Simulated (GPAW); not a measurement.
Computed results, one entry a study. Some values are withheld and marked by numbers in brackets.

```
Angle-resolved view of monolayer GeS, strain +1 %
1.0
     3.68246    0.00000    0.00000
     0.00000    4.34199    0.00000
     0.00000    0.00000   17.68104
Ge S
2 2
Direct
  0.75000 0.62330 0.57029
  0.25000 0.12330 0.42977
  0.25000 0.00228 0.56149
  0.75000 0.50228 0.43857
# method: DFT, PBEsol, PAW datasets of GPAW, plane waves, scalar-relativistic
# program: GPAW 26.7.0
# settings of one run: cutoff 420 eV, 8×6×1 k-mesh, Fermi-Dirac occupations, smearing width 0.02 eV, gpaw pw, DOS method Gaussian, spectral half width 0.15 eV, supercell matrix ([1, 0, 0], [0, 1, 0], [0, 0, 1]), primitive lattice ([3.68246, 0.0, 0.0], [0.0, 4.34199, 0.0], [0.0, 0.0, 17.68104]) Å, weights of the smooth orbitals' Fourier coefficients, renormalised
# cost: 2 runs, 4.6 min in all on 2 MPI ranks of Intel Xeon at 2.80GHz (Skylake/Cascade Lake), shared host (the runs of this entry)
# notes: The affinity uses the Kohn–Sham gap, which is too small, so the true affinity is lower and the true ionisation potential usually higher.
# ionisation potential: [1]
# electron affinity (Kohn–Sham): [2]
```

```
Bands by layer and vacuum level of monolayer GeS, strain -3 %
1.0
     3.53662    0.00000    0.00000
     0.00000    4.17003    0.00000
     0.00000    0.00000   17.68104
Ge S
2 2
Direct
  0.75000 0.61161 0.57012
  0.25000 0.11161 0.42985
  0.25000 0.01432 0.56353
  0.75000 0.51433 0.43644
# method: DFT, PBEsol, PAW datasets of GPAW, plane waves, scalar-relativistic
# program: GPAW 26.7.0
# settings of one run: cutoff 420 eV, 8×6×1 k-mesh, Fermi-Dirac occupations, smearing width 0.02 eV, gpaw pw, DOS method Gaussian, spectral half width 0.1 eV, supercell matrix ([1, 0, 0], [0, 1, 0], [0, 0, 1]), primitive lattice ([3.53662, 0.0, 0.0], [0.0, 4.17003, 0.0], [0.0, 0.0, 17.68104]) Å, weights of the smooth orbitals' Fourier coefficients, renormalised
# cost: 2 runs, 3.7 min in all on 2 MPI ranks of Intel Xeon at 2.80GHz (Skylake/Cascade Lake), shared host (the runs of this entry)
# notes: The affinity uses the Kohn–Sham gap, which is too small, so the true affinity is lower and the true ionisation potential usually higher.
# ionisation potential: 4.42 eV
# electron affinity (Kohn–Sham): [3]
```

```
Angle-resolved view of monolayer GeS, strain +4 %
1.0
     3.79184    0.00000    0.00000
     0.00000    4.47096    0.00000
     0.00000    0.00000   17.68104
Ge S
2 2
Direct
  0.75000 0.63296 0.57048
  0.25000 0.13296 0.42952
  0.25000 0.99275 0.55936
  0.75000 0.49275 0.44064
# method: DFT, PBEsol, PAW datasets of GPAW, plane waves, scalar-relativistic
# program: GPAW 26.7.0
# settings of one run: cutoff 420 eV, 8×6×1 k-mesh, Fermi-Dirac occupations, smearing width 0.02 eV, gpaw pw, DOS method Gaussian, spectral half width 0.1 eV, supercell matrix ([1, 0, 0], [0, 1, 0], [0, 0, 1]), primitive lattice ([3.79184, 0.0, 0.0], [0.0, 4.47096, 0.0], [0.0, 0.0, 17.68104]) Å, weights of the smooth orbitals' Fourier coefficients, renormalised
# cost: 2 runs, 4.6 min in all on 2 MPI ranks of Intel Xeon at 2.80GHz (Skylake/Cascade Lake), shared host (the runs of this entry)
# notes: The affinity uses the Kohn–Sham gap, which is too small, so the true affinity is lower and the true ionisation potential usually higher.
# ionisation potential: 5.21 eV
# electron affinity (Kohn–Sham): 3.46 eV
```

**Question.** What are the withheld values?

[1] ionisation potential (GeS): 5.01 eV. The valence top of monolayer GeS, strain +1 % lies 5.01 eV below the vacuum and the lowest empty level 3.49 eV.
[2] electron affinity (Kohn–Sham) (GeS): 3.49 eV. The valence top of monolayer GeS, strain +1 % lies 5.01 eV below the vacuum and the lowest empty level 3.49 eV.
[3] electron affinity (Kohn–Sham) (GeS): 3.61 eV. The valence top of monolayer GeS, strain -3 % lies 4.42 eV below the vacuum and the lowest empty level 3.61 eV.

[Logs are printed without paths, hosts, clocks, repeated set-up lines and the standing remarks that a program may print on its own settings, such as how far it seeks lower states.]

[Hosts, paths, dates, database ids (printed as entryN), source tags and the programs' standing remarks are cut or masked in the printed files.]

[Maps of the electrostatic potential energy from the unnamed code leave out the sawtooth potential of an applied field or a dipole correction, so their vacuum need not be flat; work functions include it.]
